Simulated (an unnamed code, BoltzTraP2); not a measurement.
**WS2 (Tungstenite): deformation potentials from strained cells**

What does a small strain do to the gap and valleys of WS2 (Tungstenite)? The cell was relaxed beforehand at this level; its volume lies 4.8 % under that of the starting entry.

Program: the unnamed code. Level of theory: DFT PBEsol+D4, scalar-relativistic, plane waves, PAW. Results are calculated unless marked as measured.

**1. The starting structure**

Symmetry: R3m, No. 160, trigonal system. The conventional cell has a = 3.131 Å, b = 3.131 Å, c = 17.903 Å, α = 90.00°, β = 90.00°, γ = 120.00°. Nearest to W lie 6 S at 2.39 Å. S has 3 W at 2.39 Å nearest. Nearest to S lie 3 W at 2.39 Å. Farther neighbours and most contacts between anions are not listed.

**2. Tight relaxation**

The runs that follow take small differences, which need a base closer to rest than an ordinary relaxation gives.

File input.yaml:

```yaml
crystal:
  lattice:
    - [1.5654989469, 0.9038412384, 5.967671263]
    - [-1.5654989469, 0.9038412384, 5.967671263]
    - [0.0, -1.8076824768, 5.967671263]
  atoms:
    - { symbol: W, position: [0.9993485747, -0.0006514253, -0.0006514253] }
    - { symbol: S, position: [0.7535829541, 0.7535829541, 0.7535829541] }
    - { symbol: S, position: [0.5783684712, 0.5783684712, 0.5783684712] }
kpoints:
  mp_grid: { grid: [12, 12, 12] }
hamiltonian:
  xc: pbesol
  dispersion: d4
scf:
  occupations: { method: fixed }
output:
  forces: true
  stress: true
  eigenvalues: true
relax:
  adjacent_minimum: "off"
  f_tol: 0.001
  max_steps: 60
  cell: { stress_tol: 0.01 }
```

The run is started by

```bash
> dft run input.yaml --threads 2 --pin off --max-ram 5120MiB --backend cpu --events-out ev --progress --plain --runs-dir out
```

Numbers of over 12 decimals in the logs are rounded to 6 here.

What it wrote:

```text
[...]
F+E_penalty+E_count = -12029.86075269 eV   max|allowed force component| = 3.558e-4 eV/Å   (the final SCF, on the basis selected at the relaxed cell)
  cell:  # Å, volume = 50.6535 Å³
    - [1.565499, 0.903842, 5.966407]
    - [-1.565499, 0.903842, 5.966407]
    - [0, -1.807683, 5.966407]
  atoms:
    - { symbol: W, position: [0.999349, -0.000651283, -0.000651283] }
    - { symbol: S, position: [0.753600, 0.753600, 0.753600] }
    - { symbol: S, position: [0.578351, 0.578351, 0.578351] }
[key lines of the parts left out:]
SCF converged after 7 iterations
Free energy (F): -12029.860753 eV
Fermi energy:    12.614088 eV
P = ⅓ Tr σ = 0.0008 GPa (0.008 kbar)
```

Elapsed: 7.4 s, on 2 threads of AMD EPYC 9R45, shared host; peak memory 0.55 GiB.

Little changed from the start: no atom moved by 0.005 Å and no cell edge by 0.1 %.

This step gave:

* free energy: -12029.8608 eV
* pressure: 8.24e-4 GPa
* energy per atom: -4009.9536 eV
* volume per atom: 16.88 Å³
* VBM k: -0.5, -0.5, -0.5
* CBM k: 0, 0.1667, -0.1667
* gap on the ground-state mesh: 0.8114 eV
* direct gap on the ground-state mesh: 1.990 eV

**3. Curvature at the band edges**

Central differences along 13 directions give the curvature at each extremum. Two step lengths are used, which the caption names.

File input.yaml:

```yaml
crystal:
  lattice:
    - [1.5654994936, 0.903841554, 5.9664065407]
    - [-1.5654994936, 0.903841554, 5.9664065407]
    - [0.0, -1.8076831081, 5.9664065407]
  atoms:
    - { symbol: W, position: [0.9993487175, -0.0006512825, -0.0006512825] }
    - { symbol: S, position: [0.7535998049, 0.7535998049, 0.7535998049] }
    - { symbol: S, position: [0.5783514776, 0.5783514776, 0.5783514776] }
kpoints:
  mp_grid: { grid: [12, 12, 12] }
hamiltonian:
  xc: pbesol
  dispersion: d4
scf:
  occupations: { method: gaussian, width: 0.01 }
  n_extra_bands: 9
output:
  eigenvalues: true
  eigenstates:
    kpoints:
      - [0.0, 0.180780121, -0.180780121]
      - [0.001993256, 0.178786865, -0.180780121]
      - [0.001150807, 0.181930928, -0.183081734]
      - [0.007596665, 0.188376785, -0.173183456]
      - [0.002223188, 0.180184419, -0.182407607]
      - [0.000595701, 0.178556933, -0.179152634]
      - [0.006781098, 0.184742329, -0.175408468]
      - [-0.003962208, 0.173999023, -0.186151774]
      [... 151 more points cut here ...]
checkpoint:
  read: start.run
  write: ck
  compress: false
  write_wavefunctions: false
  write_every: 100000
```

What it wrote:

```text
Warning: checkpoint.read: basis.xc_grid differs: saved 2, current 1 (points along each axis for each point of the dense box; where the key is left out runs that use forces, runs that use the stress, dielectric runs by a finite field, finite-displacement phonons, runs of phonons.displacement_patterns under a GGA or a meta-GGA, phonons by method: dfpt, dielectric runs by the response, runs on support functions, runs on [...]
[...]
--- Band table (eV; the first three rows and the last of 189) ---
  k-point 0: bands = [... 9 lower, 10.2278, 10.2278, 11.0822, 11.2427, 14.7317, 14.7317, 15.1022, 15.1022, ... 5 higher]
  k-point 1: bands = [... 9 lower, 9.7874, 10.0297, 11.0532, 11.4045, 14.6429, 14.7664, 14.9119, 15.0390, ... 5 higher]
  k-point 2: bands = [... 9 lower, 9.4401, 9.5746, 10.9735, 11.2528, 14.0226, 14.7659, 14.9558, 15.4443, ... 5 higher]
  k-point 188: bands = [... 9 lower, 8.9479, 10.2829, 10.2829, 12.6141, 14.8324, 14.8324, 14.9304, 14.9304, ... 5 higher]
[key lines of the parts left out:]
SCF converged after 7 iterations
Free energy (F): -12029.860772 eV
Fermi energy:    13.019659 eV
```

The job ended after 4.2 s (2 threads; peak memory 0.55 GiB).

This step gave:

```yaml
gap: 0.7902 eV
least_direct_gap_at_the_extrema: 2.218 eV
```

Principal masses from central differences at 0.008 and 0.03 1/Å; none where several bands meet, where no mass tensor could be fitted or where the gap at the point is too small for a parabola; further search points (duplicates, points on the flank of a listed extremum, points without a mass tensor) are left out. Band extrema:

| band | point | k1 | k2 | k3 | valleys in the zone | degeneracy | E - E_VBM (eV) | direct gap there (eV) | m1 (m_e) | m2 (m_e) | m3 (m_e) | DOS mass of one valley (m_e) | conductivity mass (m_e) | non-parabolicity (1/eV) |
| --- | --- | --- | --- | --- | --- | --- | --- | --- | --- | --- | --- | --- | --- | --- |
| conduction | (0,0.18,-0.18) | 0 | 0.1808 | -0.1808 | 6 | 1 | 0.7902 | 2.444 | 0.393 | 0.554 | 0.559 | 0.496 | 0.489 | - |
| valence | T | -0.5 | -0.5 | -0.5 | 1 | 1 | 0 | 2.218 | 0.521 | 0.521 | 0.835 | 0.61 | 0.596 | - |

The refined gap is 0.790 eV, 21 meV under the value on the ground-state mesh, which misses an extremum. Spin–orbit coupling is left out, and with these heavy atoms it can move the edges and change the masses.

**4. Strained cell: uniform, +0.5 %**

Uniform scaling of the cell gives the volume potentials and the stiffness against it.

The cell differs from the one that the last finished run ended in (a 6.234 → 6.265 Å, b 6.234 → 6.265 Å, c 6.234 → 6.265 Å).

File input.yaml:

```yaml
crystal:
  lattice:
    - [1.573326991, 0.9083607618, 5.9962385734]
    - [-1.573326991, 0.9083607618, 5.9962385734]
    - [0.0, -1.8167215236, 5.9962385734]
  atoms:
    - { symbol: W, position: [0.9993487175, -0.0006512825, -0.0006512825] }
    - { symbol: S, position: [0.7535998049, 0.7535998049, 0.7535998049] }
    - { symbol: S, position: [0.5783514776, 0.5783514776, 0.5783514776] }
kpoints:
  mp_grid: { grid: [9, 9, 9] }
hamiltonian:
  xc: pbesol
  dispersion: d4
scf:
  occupations: { method: gaussian, width: 0.01 }
  n_extra_bands: 6
output:
  forces: true
  stress: true
  eigenvalues: true
  eigenstates:
    kpoints:
      - [0.0, -0.180780121, 0.180780121]
      - [-0.180780121, 0.0, 0.180780121]
      - [-0.180780121, 0.180780121, 0.0]
      - [-0.166753433, 0.5, 0.166753433]
      - [-0.166753433, 0.166753433, 0.5]
      - [0.5, -0.166753433, 0.166753433]
      - [0.5, 0.5, 0.5]
  write_potential: true
  volumetric_format: npy
relax:
  adjacent_minimum: "off"
  f_tol: 0.002
  max_steps: 30
```

What it wrote:

```text
[...]
k-point 84: bands = [... 9 lower, 8.8685, 9.6627, 9.9657, 11.9057, 14.3964, 14.4143, 14.5819, 14.9852, ... 2 higher]
--- Relaxed structure (4 steps of the walk, 4 accepted, 0 SCFs on fresh bases) ---
  F+E_penalty+E_count = -12029.85757386 eV   max|allowed force component| = 1.029e-3 eV/Å
  atoms:
    - { symbol: W, position: [0.999345, -0.000654656, -0.000654656] }
    - { symbol: S, position: [0.752897, 0.752897, 0.752897] }
    - { symbol: S, position: [0.579057, 0.579057, 0.579057] }
[key lines of the parts left out:]
SCF converged after 6 iterations
Free energy (F): -12029.857574 eV
Fermi energy:    12.830684 eV
P = ⅓ Tr σ = -1.2508 GPa (-12.508 kbar)
```

The job ended after 5.2 s (2 threads; peak memory 0.48 GiB; 10 s of CPU time).

The steps of the relaxation:

| step | energy less that of the first step (eV) | largest force component (eV/Å) |
| --- | --- | --- |
| 1 | 0.0000 | 0.2626 |
| 2 | -0.0023 | 0.1515 |
| 3 | -0.0033 | 0.0010 |
| 4 | -0.0033 | 0.0010 |

Forces are held to the 6 operations that the run works with; a distortion that breaks them can't arise in this run.

The atoms that moved most (Å):

| atom | dx | dy | dz | length |
| --- | --- | --- | --- | --- |
| S3 | 0.000 | 0.000 | 0.013 | 0.013 |
| S2 | 0.000 | 0.000 | -0.013 | 0.013 |

Final coordinates:

```
W S
1.0
     1.57333    0.90836    5.99624
    -1.57333    0.90836    5.99624
     0.00000   -1.81672    5.99624
W S
1 2
Direct
  0.99935 0.99935 0.99935
  0.75290 0.75290 0.75290
  0.57906 0.57906 0.57906
```

From the run's Fermi level; bands 1 to 13 are filled. Levels at the listed points:

| k1 | k2 | k3 | band 11 (eV) | band 12 (eV) | band 13 (eV) | band 14 (eV) | band 15 (eV) | band 16 (eV) |
| --- | --- | --- | --- | --- | --- | --- | --- | --- |
| 0 | -0.1808 | 0.1808 | -3.653 | -2.461 | -2.129 | 0.354 | 1.688 | 2.128 |
| -0.1808 | 0 | 0.1808 | -3.653 | -2.461 | -2.129 | 0.354 | 1.688 | 2.128 |
| -0.1808 | 0.1808 | 0 | -3.653 | -2.461 | -2.129 | 0.354 | 1.688 | 2.128 |
| -0.1668 | 0.5 | 0.1668 | -4.625 | -3.661 | -1.272 | 0.6472 | 1.855 | 2.935 |
| -0.1668 | 0.1668 | 0.5 | -4.625 | -3.661 | -1.272 | 0.6472 | 1.855 | 2.935 |
| 0.5 | -0.1668 | 0.1668 | -4.625 | -3.661 | -1.272 | 0.6472 | 1.855 | 2.935 |
| 0.5 | 0.5 | 0.5 | -2.847 | -2.847 | -0.4704 | 1.721 | 1.721 | 1.809 |

The pressure is -1.25 GPa.

**5. Strained cell: uniform, -0.5 %**

The opposite sign, so that central differences cancel the even orders.

The cell differs from the one that the last finished run ended in (a 6.265 → 6.203 Å, b 6.265 → 6.203 Å, c 6.265 → 6.203 Å).

input.yaml: that of step 4 with these lines changed.

```diff
@@ -2,5 +2,5 @@
   lattice:
-    - [1.573326991, 0.9083607618, 5.9962385734]
-    - [-1.573326991, 0.9083607618, 5.9962385734]
-    - [0.0, -1.8167215236, 5.9962385734]
+    - [1.5576719961, 0.8993223463, 5.936574508]
+    - [-1.5576719961, 0.8993223463, 5.936574508]
+    - [0.0, -1.7986446925, 5.936574508]
   atoms:
```

What it wrote:

```text
[...]
Crystal: 3 atoms, lattice volume = 49.897 Å³
Basis set: ecut = 420 eV, 979 PW (Γ), FFT grids on a1−a2, a2, −a2+a3, exchange–correlation on 48×90×48 points (8 copies of the dense FFT grid, shifted against one another)
Bands: 19, of which v1, the nominal top of the filled ones, is band 13 counted from 1 (12 counted from 0)
Symmetry: 6 space group operations
[...]
k-point 84: bands = [... 9 lower, 9.4524, 10.2530, 10.5243, 12.4070, 14.9543, 14.9821, 15.1357, 15.6029, ... 2 higher]
--- Relaxed structure (4 steps of the walk, 4 accepted, 0 SCFs on fresh bases) ---
  F+E_penalty+E_count = -12029.85745543 eV   max|allowed force component| = 7.869e-4 eV/Å
  atoms:
    - { symbol: W, position: [0.999353, -0.000647259, -0.000647259] }
    - { symbol: S, position: [0.754304, 0.754304, 0.754304] }
    - { symbol: S, position: [0.577643, 0.577643, 0.577643] }
[key lines of the parts left out:]
SCF converged after 6 iterations
Free energy (F): -12029.857455 eV
Fermi energy:    13.316970 eV
P = ⅓ Tr σ = 1.3518 GPa (13.518 kbar)
```

Elapsed: 5 s, on 2 threads; peak memory 0.47 GiB; 9.7 s of CPU time.

Relaxation path:

| step | energy less that of the first step (eV) | largest force component (eV/Å) |
| --- | --- | --- |
| 1 | 0.0000 | 0.2758 |
| 2 | -0.0027 | 0.1325 |
| 3 | -0.0035 | 0.0008 |
| 4 | -0.0035 | 0.0008 |

The run keeps the 6 symmetry operations that it works with, so distortions that break them were not tested.

The atoms that moved most (Å):

| atom | dx | dy | dz | length |
| --- | --- | --- | --- | --- |
| S3 | 0.000 | 0.000 | -0.013 | 0.013 |
| S2 | 0.000 | 0.000 | 0.013 | 0.013 |

Final coordinates:

```xyz
3
Lattice="1.5577 0.8993 5.9366 -1.5577 0.8993 5.9366 0.0000 -1.7986 5.9366" Properties=species:S:1:pos:R:3 pbc="T T T"
W     1.5577    0.8993    5.9250
S     0.0000    0.0000   13.4339
S     0.0000    0.0000   10.2877
```

From the run's Fermi level; bands 1 to 13 are filled. Levels at the listed points:

| k1 | k2 | k3 | band 11 (eV) | band 12 (eV) | band 13 (eV) | band 14 (eV) | band 15 (eV) | band 16 (eV) |
| --- | --- | --- | --- | --- | --- | --- | --- | --- |
| 0 | -0.1808 | 0.1808 | -3.606 | -2.458 | -2.091 | 0.3113 | 1.815 | 2.201 |
| -0.1808 | 0 | 0.1808 | -3.606 | -2.458 | -2.091 | 0.3113 | 1.815 | 2.201 |
| -0.1808 | 0.1808 | 0 | -3.606 | -2.458 | -2.091 | 0.3113 | 1.815 | 2.201 |
| -0.1668 | 0.5 | 0.1668 | -4.665 | -3.696 | -1.23 | 0.8336 | 1.799 | 3.017 |
| -0.1668 | 0.1668 | 0.5 | -4.665 | -3.696 | -1.23 | 0.8336 | 1.799 | 3.017 |
| 0.5 | -0.1668 | 0.1668 | -4.665 | -3.696 | -1.23 | 0.8336 | 1.799 | 3.017 |
| 0.5 | 0.5 | 0.5 | -2.729 | -2.729 | -0.4426 | 1.797 | 1.797 | 1.914 |

The pressure is 1.35 GPa.

First to last step the energy falls by 0.003 eV; the largest move, 0.013 Å, is that of S3 and 1 other atom alike.

**6. Strained cell: along x, +0.5 %**

A stretch along x gives the potentials and stresses for that axis.

input.yaml: that of step 5 with these lines changed.

```diff
@@ -2,5 +2,5 @@
   lattice:
-    - [1.5576719961, 0.8993223463, 5.936574508]
-    - [-1.5576719961, 0.8993223463, 5.936574508]
-    - [0.0, -1.7986446925, 5.936574508]
+    - [1.573326991, 0.903841554, 5.9664065407]
+    - [-1.573326991, 0.903841554, 5.9664065407]
+    - [0.0, -1.8076831081, 5.9664065407]
   atoms:
```

What it wrote:

```text
[...]
Crystal: 3 atoms, lattice volume = 50.907 Å³
Basis set: ecut = 420 eV, 997 PW (Γ), FFT grids on a1−a2, a2, −a2+a3, exchange–correlation on 48×90×48 points (8 copies of the dense FFT grid, shifted against one another)
Bands: 19, of which v1, the nominal top of the filled ones, is band 13 counted from 1 (12 counted from 0)
Symmetry: 2 space group operations
[...]
k-point 204: bands = [... 9 lower, 9.0692, 9.8622, 10.1382, 12.0750, 14.5820, 14.6016, 14.7586, 15.1894, ... 2 higher]
--- Relaxed structure (3 steps of the walk, 3 accepted, 0 SCFs on fresh bases) ---
  F+E_penalty+E_count = -12029.85955535 eV   max|allowed force component| = 1.795e-3 eV/Å
  atoms:
    - { symbol: W, position: [0.999552, -0.000447581, -0.00106109] }
    - { symbol: S, position: [0.753363, 0.753363, 0.753616] }
    - { symbol: S, position: [0.578384, 0.578384, 0.578745] }
[key lines of the parts left out:]
SCF converged after 6 iterations
Free energy (F): -12029.859555 eV
Fermi energy:    12.999587 eV
P = ⅓ Tr σ = -0.5576 GPa (-5.576 kbar)
```

Wall time 8.8 s (2 threads); peak memory 0.59 GiB; 17 s of CPU time.

No atom moved by 0.005 Å in the relaxation.

From the run's Fermi level; bands 1 to 13 are filled. Levels at the listed points:

| k1 | k2 | k3 | band 11 (eV) | band 12 (eV) | band 13 (eV) | band 14 (eV) | band 15 (eV) | band 16 (eV) |
| --- | --- | --- | --- | --- | --- | --- | --- | --- |
| 0 | -0.1808 | 0.1808 | -3.641 | -2.461 | -2.132 | 0.3369 | 1.725 | 2.136 |
| -0.1808 | 0 | 0.1808 | -3.641 | -2.461 | -2.132 | 0.3369 | 1.725 | 2.136 |
| -0.1808 | 0.1808 | 0 | -3.659 | -2.469 | -2.109 | 0.3409 | 1.698 | 2.161 |
| -0.1668 | 0.5 | 0.1668 | -4.643 | -3.67 | -1.264 | 0.687 | 1.833 | 2.95 |
| -0.1668 | 0.1668 | 0.5 | -4.641 | -3.68 | -1.268 | 0.6872 | 1.837 | 2.963 |
| 0.5 | -0.1668 | 0.1668 | -4.643 | -3.67 | -1.264 | 0.687 | 1.833 | 2.95 |
| 0.5 | 0.5 | 0.5 | -2.843 | -2.805 | -0.4561 | 1.71 | 1.756 | 1.81 |

**7. Strained cell: along x, -0.5 %**

The opposite sign, so that central differences cancel the even orders.

input.yaml: that of step 6 with these lines changed.

```diff
@@ -2,4 +2,4 @@
   lattice:
-    - [1.573326991, 0.903841554, 5.9664065407]
-    - [-1.573326991, 0.903841554, 5.9664065407]
+    - [1.5576719961, 0.903841554, 5.9664065407]
+    - [-1.5576719961, 0.903841554, 5.9664065407]
     - [0.0, -1.8076831081, 5.9664065407]
```

What it wrote:

```text
[...]
Crystal: 3 atoms, lattice volume = 50.400 Å³
Basis set: ecut = 420 eV, 985 PW (Γ), FFT grids on a1−a2, a2, −a2+a3, exchange–correlation on 48×90×48 points (8 copies of the dense FFT grid, shifted against one another)
Bands: 19, of which v1, the nominal top of the filled ones, is band 13 counted from 1 (12 counted from 0)
Symmetry: 2 space group operations
[...]
k-point 204: bands = [... 9 lower, 9.2489, 10.0480, 10.3470, 12.2321, 14.7605, 14.7944, 14.9540, 15.3935, ... 2 higher]
--- Relaxed structure (3 steps of the walk, 3 accepted, 0 SCFs on fresh bases) ---
  F+E_penalty+E_count = -12029.85952214 eV   max|allowed force component| = 1.784e-3 eV/Å
  atoms:
    - { symbol: W, position: [0.999145, -0.000855264, -0.000240835] }
    - { symbol: S, position: [0.753837, 0.753837, 0.753586] }
    - { symbol: S, position: [0.578318, 0.578318, 0.577955] }
[key lines of the parts left out:]
SCF converged after 6 iterations
Free energy (F): -12029.859522 eV
Fermi energy:    13.139741 eV
P = ⅓ Tr σ = 0.5783 GPa (5.783 kbar)
```

Elapsed: 8.7 s, on 2 threads; peak memory 0.57 GiB; 17 s of CPU time.

No atom moved by 0.005 Å in the relaxation.

From the run's Fermi level; bands 1 to 13 are filled. Levels at the listed points:

| k1 | k2 | k3 | band 11 (eV) | band 12 (eV) | band 13 (eV) | band 14 (eV) | band 15 (eV) | band 16 (eV) |
| --- | --- | --- | --- | --- | --- | --- | --- | --- |
| 0 | -0.1808 | 0.1808 | -3.613 | -2.454 | -2.085 | 0.3329 | 1.781 | 2.198 |
| -0.1808 | 0 | 0.1808 | -3.613 | -2.454 | -2.085 | 0.3329 | 1.781 | 2.198 |
| -0.1808 | 0.1808 | 0 | -3.594 | -2.446 | -2.108 | 0.3287 | 1.808 | 2.174 |
| -0.1668 | 0.5 | 0.1668 | -4.644 | -3.685 | -1.232 | 0.797 | 1.826 | 3.007 |
| -0.1668 | 0.1668 | 0.5 | -4.646 | -3.675 | -1.228 | 0.797 | 1.822 | 2.993 |
| 0.5 | -0.1668 | 0.1668 | -4.644 | -3.685 | -1.232 | 0.797 | 1.826 | 3.007 |
| 0.5 | 0.5 | 0.5 | -2.768 | -2.728 | -0.4552 | 1.768 | 1.817 | 1.876 |

**8. Strained cell: along z, +0.5 %**

A stretch along z gives the potentials and stresses for that axis.

input.yaml: that of step 7 with these lines changed.

```diff
@@ -2,5 +2,5 @@
   lattice:
-    - [1.5576719961, 0.903841554, 5.9664065407]
-    - [-1.5576719961, 0.903841554, 5.9664065407]
-    - [0.0, -1.8076831081, 5.9664065407]
+    - [1.5654994936, 0.903841554, 5.9962385734]
+    - [-1.5654994936, 0.903841554, 5.9962385734]
+    - [0.0, -1.8076831081, 5.9962385734]
   atoms:
```

What it wrote:

```text
[...]
Crystal: 3 atoms, lattice volume = 50.907 Å³
Basis set: ecut = 420 eV, 999 PW (Γ), FFT grids on a1−a2, a2, −a2+a3, exchange–correlation on 48×90×48 points (8 copies of the dense FFT grid, shifted against one another)
Bands: 19, of which v1, the nominal top of the filled ones, is band 13 counted from 1 (12 counted from 0)
Symmetry: 6 space group operations
[...]
k-point 84: bands = [... 9 lower, 9.0756, 9.8693, 10.1548, 12.0527, 14.5976, 14.6018, 14.7573, 15.1986, ... 2 higher]
--- Relaxed structure (4 steps of the walk, 4 accepted, 0 SCFs on fresh bases) ---
  F+E_penalty+E_count = -12029.86036389 eV   max|allowed force component| = 3.875e-4 eV/Å
  atoms:
    - { symbol: W, position: [0.999347, -0.000653292, -0.000653292] }
    - { symbol: S, position: [0.753201, 0.753201, 0.753201] }
    - { symbol: S, position: [0.578752, 0.578752, 0.578752] }
[key lines of the parts left out:]
SCF converged after 6 iterations
Free energy (F): -12029.860364 eV
Fermi energy:    12.968566 eV
P = ⅓ Tr σ = -0.1512 GPa (-1.512 kbar)
```

It took 5.2 s on 2 threads; peak memory 0.47 GiB.

From the run's Fermi level; bands 1 to 13 are filled. Levels at the listed points:

| k1 | k2 | k3 | band 11 (eV) | band 12 (eV) | band 13 (eV) | band 14 (eV) | band 15 (eV) | band 16 (eV) |
| --- | --- | --- | --- | --- | --- | --- | --- | --- |
| 0 | -0.1808 | 0.1808 | -3.612 | -2.449 | -2.098 | 0.3482 | 1.762 | 2.175 |
| -0.1808 | 0 | 0.1808 | -3.612 | -2.449 | -2.098 | 0.3482 | 1.762 | 2.175 |
| -0.1808 | 0.1808 | 0 | -3.612 | -2.449 | -2.098 | 0.3482 | 1.762 | 2.175 |
| -0.1668 | 0.5 | 0.1668 | -4.627 | -3.67 | -1.236 | 0.7565 | 1.846 | 2.984 |
| -0.1668 | 0.1668 | 0.5 | -4.627 | -3.67 | -1.236 | 0.7565 | 1.846 | 2.984 |
| 0.5 | -0.1668 | 0.1668 | -4.627 | -3.67 | -1.236 | 0.7565 | 1.846 | 2.984 |
| 0.5 | 0.5 | 0.5 | -2.771 | -2.771 | -0.4697 | 1.782 | 1.782 | 1.872 |

The relaxation ends 0.4 meV an atom lower, with a largest force component of 3.9e-4 eV/Å.

(Continued in part 2 of 2.)

[Launcher and loader lines and one remark on files are left out of these logs.]

[Logs are printed without paths, hosts, clocks, repeated set-up lines and the standing remarks that a program may print on its own settings, such as how far it seeks lower states.]

[Hosts, paths, dates, database ids (printed as entryN), source tags and the programs' standing remarks are cut or masked in the printed files.]
